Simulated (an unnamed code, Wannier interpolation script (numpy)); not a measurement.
# InHg: cost and accuracy of the Hall conductivities, part 2 of 2

Cheaper and tighter settings are run for InHg. Which results move, and what do they cost?

unnamed code; PBE, plane waves, spinors with spin–orbit coupling; Wannier interpolation.

So far. Step 8 (The state with spin–orbit coupling, the unnamed code): Against the run before, the free energy moves by 3.2 meV an atom.

## (9) Overlaps and projections

Level of this step: PBE plane-wave DFT on spinors with spin-orbit coupling, PAW potentials; Wannier functions (unnamed code).

The Wannier step is made anew for this run.

Trial orbitals: In 5s, In 5p, Hg 6s, Hg 6p and Hg 5d (26 spinor functions). The windows are counted from the Fermi energy of the run before: outer to 29.6 eV above it, frozen to 4.0 eV.

File input.yaml:

```yaml
crystal:
  lattice:
    - [1.796, 1.0369210835, 4.3573333333]
    - [-1.796, 1.0369210835, 4.3573333333]
    - [0.0, -2.0738421669, 4.3573333333]
  atoms:
    - { symbol: In, position: [0.5, 0.5, 0.5] }
    - { symbol: Hg, position: [0.0, 0.0, 0.0] }
kpoints:
  mp_grid: { grid: [9, 9, 9] }
scf:
  occupations: { method: fermi_dirac, width: 0.05 }
  n_extra_bands: 13
  max_iter: 120
hamiltonian:
  xc: pbe
magnetization:
  noncollinear: true
  spin_orbit: true
checkpoint:
  read: ck
output:
  wannier:
    kmesh: [6, 6, 6]
    projections:
      - { species: In, l: s, shell: 5 }
      - { species: In, l: p, shell: 5 }
      - { species: Hg, l: s, shell: 6 }
      - { species: Hg, l: p, shell: 6 }
      - { species: Hg, l: d, shell: 5 }
    seedname: w
    disentanglement:
      window: [3.08, 42.5]
      frozen_window: [3.08, 16.88]
      conv_tol: 1.0e-07
      mix: 1.0
    minimise: true
    conv_tol: 1.0e-05
    max_iter: 1500
    write_tb: true
```

The run is started by

```console
$ dft run input.yaml --threads 4 --pin off --max-ram 9216MiB --backend cpu --events-out ev --progress --plain --runs-dir out
```

Numbers of over 12 decimals in the logs are rounded to 6 here.

Output:

```text
[...]
Crystal: 2 atoms, lattice volume = 48.688 Å³
Basis set: ecut = 420 eV, 921 PW (Γ)
Bands: 46, of which v1, the nominal top of the filled ones, is band 33 counted from 1 (32 counted from 0)
Symmetry: 12 space group operations + 12 with time reversal
[...]
k-points: 85 of 729
Projection manifold: j_resolved (fully-relativistic pseudo-atomic orbitals)
[...]
k-point 0: bands = [... 29 lower, 6.6131, 11.8711, 11.8711, 13.5711, 13.5711, 18.8473, 18.8473, 19.6580, ... 9 higher]
  k-point 1: bands = [... 29 lower, 6.5631, 11.9392, 11.9392, 13.8841, 13.8841, 17.7116, 17.7116, 19.1131, ... 9 higher]
  k-point 2: bands = [... 29 lower, 6.5671, 11.9800, 11.9800, 14.5164, 14.5164, 15.7077, 15.7077, 18.6040, ... 9 higher]
  k-point 84: bands = [... 29 lower, 6.5518, 6.7253, 6.7253, 17.7546, 17.7546, 19.0359, 19.0359, 20.4290, ... 9 higher]
[...]
[key lines of the parts left out:]
SCF converged after 2 iterations
Magnetization: |M| = 0.0000 μB,  M = (+0.0000, +0.0000, +0.0000) μB
Free energy (F): -19453.815141 eV
Fermi energy:    12.878564 eV
```

It took 50 s on 4 threads of AMD EPYC 7R13 (Zen 3), shared host; peak memory 1.4 GiB; 2.8 min of CPU time.

This step gave:

| Item | Value |
| --- | --- |
| gauge-invariant spread | 29.47 Å² |
| total spread | 37.32 Å² |
| line searches of the spread | 69 |
| subspace iterations | 63 |
| mean miss of frozen states between mesh points | 0.01725 eV |

## (10) Interpolation on dense meshes

The script again builds its own model from the overlaps and sums it.

File berry.in:

```
seed = w
model = projections
fermi_energy = 12.87855
temperature = 300
threads = 4
electrons = 15
meshes = 24 24 24  54 54 54  84 84 84
reduce_mesh = true
outer_window = 3.08 42.34
frozen_window = 3.08 16.88
subspace_iterations = 15
spread_steps = 150
start = atomic
broadening = 0.05
bands_file = bands.tsv
path = 0 0 0  0.5 0.5 0.5  0.79557971 0.20442029 0.5  0.5 -0.20442029 0.20442029  0.5 0 0  0 0 0
check_window = 1.5
```

The run is started by

```console
$ python berry.py berry.in
```

Output:

```text
Wannier interpolation of Berry-phase quantities

 bands 84, functions 26, k-points 216 (6 6 6), neighbours 8
 states in the outer window: 54 to 64; frozen: 14 to 22
 subspace: Omega_I = 29.1404 A^2 after 15 iterations; least singular value of the projections 1.91e-01; spread descent 44 steps; share on the trial orbitals 0.9872
 total spread 45.5133 A^2
   n      centre (A)                     spread (A^2)
   1    0.0000    0.0000    6.5360     1.8457
   2    0.0000    0.0000    6.5360     1.8457
   3    0.0000    0.0000    6.5360     2.1739
   4    0.0000    0.0000    6.5360     2.1739
   5    0.0000    0.0000    6.5360     2.6738
   6    0.0000    0.0000    6.5360     2.6738
[...]
sums are averaged over 24 operations of the point group (12 with time reversal)
 Fermi level of the model for 15 electrons at 300 K: 12.8805 eV (+2 meV from the typed one)

 bands on the path within 1.5 eV of the Fermi level: miss against the run's own, r.m.s. 36.9 meV, largest 104 meV (268 levels)
 model ready after 25 s

 anomalous Hall conductivity at the Fermi level (S/cm)
   mesh            T = 0: yz          zx          xy    |  T: yz          zx          xy       seconds   points summed
   24   24   24          0.0         0.0         0.0  |         0.0         0.0         0.0       9.6     13824
   54   54   54          0.0         0.0         0.0  |         0.0         0.0         0.0      11.9     18360
   84   84   84          0.0         0.0         0.0  |         0.0         0.0         0.0      36.6     62208
 mesh 24 24 24: spin Hall z:xy x:yz y:zx     161.3     240.3     194.5; orbital     693.0    -161.6     971.9; Nernst   0.000   0.000   0.000
 mesh 54 54 54: spin Hall z:xy x:yz y:zx     143.0     227.7     186.5; orbital     694.6    -121.9     984.8; Nernst   0.000   0.000   0.000
 mesh 84 84 84: spin Hall z:xy x:yz y:zx     150.5     230.0     187.7; orbital     687.0    -152.5     976.7; Nernst   0.000   0.000   0.000
 largest part removed by the averaging on the shifted mesh 24 24 24 (noise of model and mesh): ahc 0, shc 28, ohc 52

 at the Fermi level, T = 300 K: states below 15.000, density of states 0.836 /eV a cell
[...]
plasma energies xx yy zz (eV):    8.912    8.912    9.321
[...]
spin Hall conductivity ((hbar/e) S/cm); rows current, columns field
   x        20.8        0.0        0.0
             0.0      -20.8      230.0
             0.0     -187.7        0.0
   y         0.0      -20.8     -230.0
           -20.8        0.0        0.0
           187.7        0.0        0.0
   z         0.0      150.5        0.0
          -150.5        0.0        0.0
             0.0        0.0        0.0
 orbital (atom-centred) Hall conductivity ((hbar/e) S/cm); rows current, columns field
   x        32.6        0.0        0.0
             0.0      -32.6     -152.5
             0.0     -976.7        0.0
   y         0.0      -32.6      152.5
           -32.6        0.0        0.0
           976.7        0.0        0.0
   z         0.0      687.0        0.0
          -687.0        0.0        0.0
             0.0        0.0        0.0
[...]
done after 84 s
```

It took 84 s on 4 threads; peak memory 0.94 GiB; 4.5 min of CPU time.

The model follows the run's bands within 1.5 eV of the Fermi energy to 37 meV r.m.s. and 104 meV at worst, inside the 50 and 400 meV that were set as limits.

On the meshes from coarse to fine the spin Hall component z:xy at 300 K reads 161, 143 and 150 (hbar/e) S/cm. The last step changes it by about 5 %.

## (11) What came out

```json
{
 "comparison": "none obtained"
}
```

**Reading.** Fewer than two runs gave values that stand (420 eV, SCF 6×6×6, Wannier 4×4×4: the model missed its limits and 420 eV, SCF 7×7×7, Wannier 5×5×5: the model missed its limits), so the series gives no comparison.

[Logs and program files are shortened in this print: banners, set-up blocks, solver, clock and traceback lines can be left out without a mark of their own.]

[Logs are printed without paths, hosts, clocks, repeated set-up lines and the standing remarks that a program may print on its own settings, such as how far it seeks lower states.]

[Hosts, paths, dates, database ids (printed as entryN), source tags and the programs' standing remarks are cut or masked in the printed files.]

[Where a cell is said to come from a database of computed structures, the database is the Materials Project.]

[Lattice constants of own cells that a recipe calls measured were typed without a cited source.]
